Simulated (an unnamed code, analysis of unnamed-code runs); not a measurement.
# V_Br (+1) in a 54-atom cell of LiBr (Fm-3m), part 2 of 2

One charge state (+1) of a vacancy in LiBr (Fm-3m), run in a cell of 54 host atoms with 1 Br taken out.

unnamed code; plane-wave PAW DFT, PBE; relaxation and single points of a defect supercell at fixed charge in a uniform background.

So far: The structure; Geometry, PBE.

### Step 3. Levels and charges at this geometry

Level of this step: plane-wave PAW DFT, PBE; single point of a charged defect supercell on the structure relaxed with PBE (unnamed code).

The relaxed structure is kept and the sampling changed to a 2×2×2 shifted mesh. This run also reports how far each state near the gap is spread.

The sampling is now a 2×2×2 shifted mesh.

qp1.point/input.yaml

```yaml
crystal:
  checkpoint: "../qp1.relax_smeared.run"
  host: checkpoint
total_charge: 1
basis:
  ecutwfc: 420
  xc_grid: 2
hamiltonian:
  xc: pbe
kpoints:
  mp_grid: { grid: [2, 2, 2], shift: [0.5, 0.5, 0.5] }
scf:
  occupations: { method: fermi_dirac, width: 0.01 }
  max_iter: 100
output:
  forces: true
  eigenvalues: true
  charged_corrections:
    epsilon: 3.56
    static_epsilon: 12.63
    defect_position: [0.5, 0.5, 0.5]
  eigenstates: { localisation: true }
  populations: true
  band_densities: [{ bands: [v1, v1] }, { bands: [c1, c1] }]
  write_density: true
  write_potential: true
  volumetric_format: npy
checkpoint:
  read: "../qp1.relax_smeared.run"
  write: "../qp1.point.run"
  compress: false
  write_wavefunctions: false
  write_every: 100000
```

Started as:

```
$ dft run input.yaml --threads 4 --pin off --max-ram 7536MiB --backend cpu --events-out ev --progress --plain --runs-dir out
```

Numbers of over 12 decimals in the logs are rounded to 6 here.

The program printed:

```text
[...]
crystal.checkpoint: the structure is that of <dir>, a `relax` run, at its step 4: its result, under pbe at a charge of 1 e; 53 atoms read, 0 with a starting moment; crystal.structure_sha256 for this input is
[...]
Crystal: 53 atoms, lattice volume = 1128.480 Å³
Basis set: ecut = 420 eV, 22123 PW (Γ), exchange–correlation on 160×160×160 points (8 copies of the dense FFT grid, shifted against one another)
Bands: 184, of which v1, the nominal top of the filled ones, is band 131 counted from 1 (130 counted from 0)
Symmetry: 1 space group operations
[...]
k-points: 4 of 8 (time reversal used)
[...]
iter 1 solved again at ethr=1.18e-5 eV; its pass at ethr=3.10e-3 eV (dr2=3.10e-2 eV) is discarded
[...]
SCF iter   6: F=-77974.672052 eV  HF=-77974.672052 eV  |F-HF|=1.15e-8  |Δ(HF+E_count)|=   1.85e-7  Δρ=8.84e-7  dr2=1.76e-8  ethr=3.82e-11  ⟨swp⟩=9.0  Hψ=4557  notcnv=0
SCF 1 converged in 6 iterations: F = -77974.672052 eV  dr2 = 1.76e-8
[...]
WARN: The input density's exchange-correlation potential varies sharply where the density is thin. Do not read a vacuum level from v_tot or v_xc, or from such a field of the output density. [...]
SCF converged after 6 iterations
Free energy (F): -77974.672052 eV
[...]
Internal energy: -77974.672052 eV  (E = F + TS)
E sigma→0 (E₀):  -77974.672052 eV
Fermi energy:    4.108471 eV
[...]
--- Forces (eV/Å), atoms counted from 1 ---
  atom   1  Li    -0.00014164    -0.00019313    -0.00023761
  atom   2  Br    -0.00054163    -0.00118086    -0.00123894
  [... 9 atoms left out ...]
  atom  12  Br     0.00791619     0.00012722    -0.00768911
  [... 3 atoms left out ...]
  atom  16  Br     0.00776471    -0.00725983     0.00009186
  [... 9 atoms left out ...]
  atom  26  Br    -0.00819207    -0.00853345    -0.00031037
  [... 1 atom left out ...]
  atom  28  Li    -0.00046038     0.00087203     0.01166241
  [... 3 atoms left out ...]
  atom  32  Li    -0.00073680     0.01191615     0.00000979
  atom  33  Br     0.00739112    -0.00009368     0.00726753
  atom  34  Li    -0.01159886    -0.00040860     0.00034204
  [... 9 atoms left out ...]
  atom  44  Li     0.01203000     0.00014688     0.00048654
  [... 1 atom left out ...]
  atom  46  Li    -0.00006961    -0.01146063     0.00071737
  [... 3 atoms left out ...]
  atom  50  Li    -0.00012273     0.00092647    -0.01204979
  [... 3 atoms left out ...]
  max |Σ_I F_I| component: 9.32e-6 eV/Å
--- Charged-cell corrections in eV (Makov–Payne, q = +1.000 e, ε = 3.560 of the electrons, 12.630 with the ions) ---
[...]
E_corr1          = +0.561065  (monopole, q²α_M/2εL)
  F Makov-Payne    = n/a  (the rows are of the electrons' constant alone; dft place-levels tells what screens the charge)
[...]
--- Band table (eV) ---
[...]
[... further k-points left out ...]
--- Löwdin populations: 53 sites ---
  site symbol       q [e]
     0     Li      2.3787
     1     Br      7.5506
  [... 9 atoms left out ...]
    11     Br      7.5513
  [... 3 atoms left out ...]
    15     Br      7.5513
  [... 9 atoms left out ...]
    25     Br      7.5513
  [... 1 atom left out ...]
    27     Li      2.3595
  [... 3 atoms left out ...]
    31     Li      2.3595
    32     Br      7.5513
    33     Li      2.3595
  [... 9 atoms left out ...]
    43     Li      2.3595
  [... 1 atom left out ...]
    45     Li      2.3595
  [... 3 atoms left out ...]
    49     Li      2.3595
  [... 3 atoms left out ...]
  spilling = 0.006417 (of n_electrons = 262.000000)
--- Band densities, each state counted as filled ---
  window                                       electrons  max residual (eV)  cut levels
  bands: [v1, v1]                               2.000000             1.6e-9           1
  bands: [c1, c1]                               2.000000             1.0e-4           0
```

Wall time 16 s (4 threads of AMD EPYC 9R45, shared host); peak memory 3.8 GiB.

Under PBE at a 2×2×2 shifted mesh the largest force component on this structure is 0.01 eV/Å.

States next to the filling edge at the first k-point, on the run's own zero (eigenstates.tsv). The participation number counts the atoms that a state is spread over, of 53; bands count from 0.

```csv
spin,band,energy (eV),occupation,participation,largest share on,share
both,125,1.617,2.00,18.6,Br4,0.09
both,126,1.630,2.00,25.9,Br43,0.06
both,127,1.652,2.00,23.4,Br12,0.07
both,128,1.652,2.00,23.4,Br29,0.07
both,129,1.747,2.00,28.9,Br35,0.05
both,130,1.747,2.00,28.9,Br47,0.05
both,131,6.450,0.00,21.5,Li28,0.08
both,132,7.307,0.00,47.6,Li28,0.03
both,133,7.574,0.00,48.5,Li11,0.03
both,134,7.734,0.00,46.0,Br2,0.03
both,135,7.891,0.00,48.7,Li5,0.03
```

Under PBE at the first k-point of a 2×2×2 shifted mesh, the highest filled state is spread over 29 of 53 atoms, and the lowest empty one, 4.70 eV above it, is spread over 22 of 53 atoms.

Löwdin populations of the atoms near the centre, and their excess over far atoms of the same element, which can also hold differences between inequivalent host sites (the log counts sites from 0):

```csv
atom,distance from the centre (Å),electrons,excess
Li32,3.06,2.359,-0.012
Li34,3.06,2.359,-0.012
Li28,3.06,2.359,-0.012
Li50,3.06,2.359,-0.012
Li46,3.06,2.359,-0.012
Li44,3.06,2.359,-0.012
Br16,3.81,7.551,0.000
Br12,3.82,7.551,0.000
```

Smooth density of the highest filled band in the ac plane at fractional y = 0.500, through the centre, with atoms of Br within 0.45 Å of it.

Ten even steps from '0' (-0.25 × 1e-2 Å⁻³) to '9' (1.77 × 1e-2 Å⁻³), each cell a mean:
```
111111111111111111111111221111111
112222211111234321111112454311111
112344431111259731111112478421111
112431243111237611321111254013211
111342134211112203863111122147521
111124444211111125874211111357632
111111222211111112343111111123321
111111111111111111111111111111111
112221111111111111111111222111111
123564211111111111111112465311111
113797311111111111111112589521111
112341012111111111111111243012111
111111465211111111111111111256321
111113697421111111111111112488631
111111244311111111111111111234421
111111111111111111111111111111111
112211111111122111111111111111111
124542111111246421111112233321111
124784221111259831111112344443111
112540132111135501432111242024211
111221475211112214973111134324321
111113576311111124764211112343321
111111233211111111232111111122211
111111111111111111111111111111111
```
Columns run along a (11.7 Å), rows up along c (11.7 Å). Atoms in or near the plane, at fractional coordinates: Br at (0.17, 0.17), Br at (0.17, 0.50), Br at (0.17, 0.83), Br at (0.50, 0.17), Br at (0.50, 0.83), Br at (0.83, 0.17), Br at (0.83, 0.50), Br at (0.83, 0.83).

Smooth density of the lowest empty band in the ac plane at fractional y = 0.500, through the centre, with atoms of Br within 0.45 Å of it.

Ten steps, logarithmic in the rise over the least value, from '0' (0.01 × 1e-2 Å⁻³) to '9' (3.01 × 1e-2 Å⁻³), each cell a mean:
```
555542111111245666654321100123455
556653100000024566554431011112344
455664321000024566544331023321123
233453464100036544433321023122112
110145676213225776541111013323201
110036776235554467752001001222200
110001333467777654331000011000011
210000135678888887653200001222222
320000246788999999876520000234444
542244236789999999988751343234555
555446644789999999999863476445555
666653674578999999999986477356666
666654576368999999999987557645566
555543466247899999999998644654345
444442123125788999999988753122124
333332100002467889999887653100012
122211110000124567888876531000001
100111000000135544567664345420001
101333210110036776434442477752001
111231331012114446741110476343212
321122332023334555552000145356543
433212331023445566431000001256655
544321010123455666542100000135665
555432111123455666554321111234555
```
Columns run along a (11.7 Å), rows up along c (11.7 Å). Atoms in or near the plane, at fractional coordinates: Br at (0.17, 0.17), Br at (0.17, 0.50), Br at (0.17, 0.83), Br at (0.50, 0.17), Br at (0.50, 0.83), Br at (0.83, 0.17), Br at (0.83, 0.50), Br at (0.83, 0.83).

Electrostatic potential energy in the ac plane at fractional y = 0.500, through the centre, with atoms of Br within 0.45 Å of it. With pseudopotentials it is smooth inside the atoms' cores, unlike the true potential.

Ten even steps from '0' (-71 eV) to '9' (7 eV), each cell a mean:
```
999999999999999999999999999999999
999989999999999899999999988899999
999633589999985336999999852258999
999610038999994000499999950004899
999840015999998300179999984001699
999996446999999853479999999745799
999999989999999999899999999999999
999999999999999999999999999999999
999999999999999999999999999999999
999888999999999999999999988899999
999622589999999999999999842369999
999610037999999999999999840005999
999851015999999999999999973002799
999997557999999999999999998645899
999999999999999999999999999999999
999999999999999999999999999999999
999999999999999999999999999999999
999888999999998789999999987899999
998522589999984114899999831258999
999500048999995000389999840004899
999840016999998510169999984102799
999996457999999976689999999756899
999999999999999999999999999999999
999999999999999999999999999999999
```
Columns run along a (11.7 Å; values clipped at the 3rd and 97th percentile), rows up along c (11.7 Å). Atoms in or near the plane, at fractional coordinates: Br at (0.17, 0.17), Br at (0.17, 0.50), Br at (0.17, 0.83), Br at (0.50, 0.17), Br at (0.50, 0.83), Br at (0.83, 0.17), Br at (0.83, 0.50), Br at (0.83, 0.83).

From the caveats of place-levels on the PBE run of this state at a 2×2×2 shifted mesh, each cut to its opening words:

- charge +1: its alignment with the host at atomic sites is doubtful: the cell is too small to show whether the defect's potential has decayed: take a larger one

### Step 4. Outcome

```
charge                                                                 : +1
total moment                                                           : none, the run has no spin polarisation
energy gained in the first finished relaxation of this state as set up : 0.90 eV, from the randomly displaced start
largest displacement from the ideal sites                              : 0.31 Å
atoms nearest to the centre                                            : Li 3.06, Li 3.06, Li 3.06, Li 3.06, Li 3.06, Li 3.06 Å
correction by place-levels, image charge and alignment (PBE)           : -0.08 eV
highest filled state at the first k-point                              : spread over 29 of 53 atoms
lowest empty state at the first k-point                                : 4.70 eV above it, spread over 22 of 53 atoms
```

At charge +1 the cell relaxes by 0.90 eV from its start (a figure that depends in part on that start) in its first finished relaxation; after the last one (PBE) atoms stand up to 0.31 Å from the ideal sites; at the first k-point the highest filled state is spread over 29 of 53 atoms and the lowest empty one lies 4.70 eV above it. place-levels (PBE) holds charge +1 at 0 μB, and puts (+1/0) at 3.99 eV above the valence top, with a gap of 4.91 eV. The energy fell by 0.903 eV from the randomly displaced start; against the sites as typed, Li50 ends farthest off, by 0.31 Å, once the mean shift is taken out. Against a neutral run at the same places, place-levels reads the difference in charge as narrow (0.60 Å where it is widest against the cell, wide from 1.65 Å); the carrier so read can be that of either run. Keep in mind: PBE makes the gap too small and tends to spread out bound carriers.

[Logs are printed without paths, hosts, clocks, repeated set-up lines and the standing remarks that a program may print on its own settings, such as how far it seeks lower states.]

[Hosts, paths, dates, database ids (printed as entryN), source tags and the programs' standing remarks are cut or masked in the printed files.]

[A defect's name tells the site on which it was built; relaxed atoms can leave that site.]

[For some hosts the program warned that the k-mesh of the response run may be too coarse for force constants and the static dielectric constant; such warnings are not shown here.]
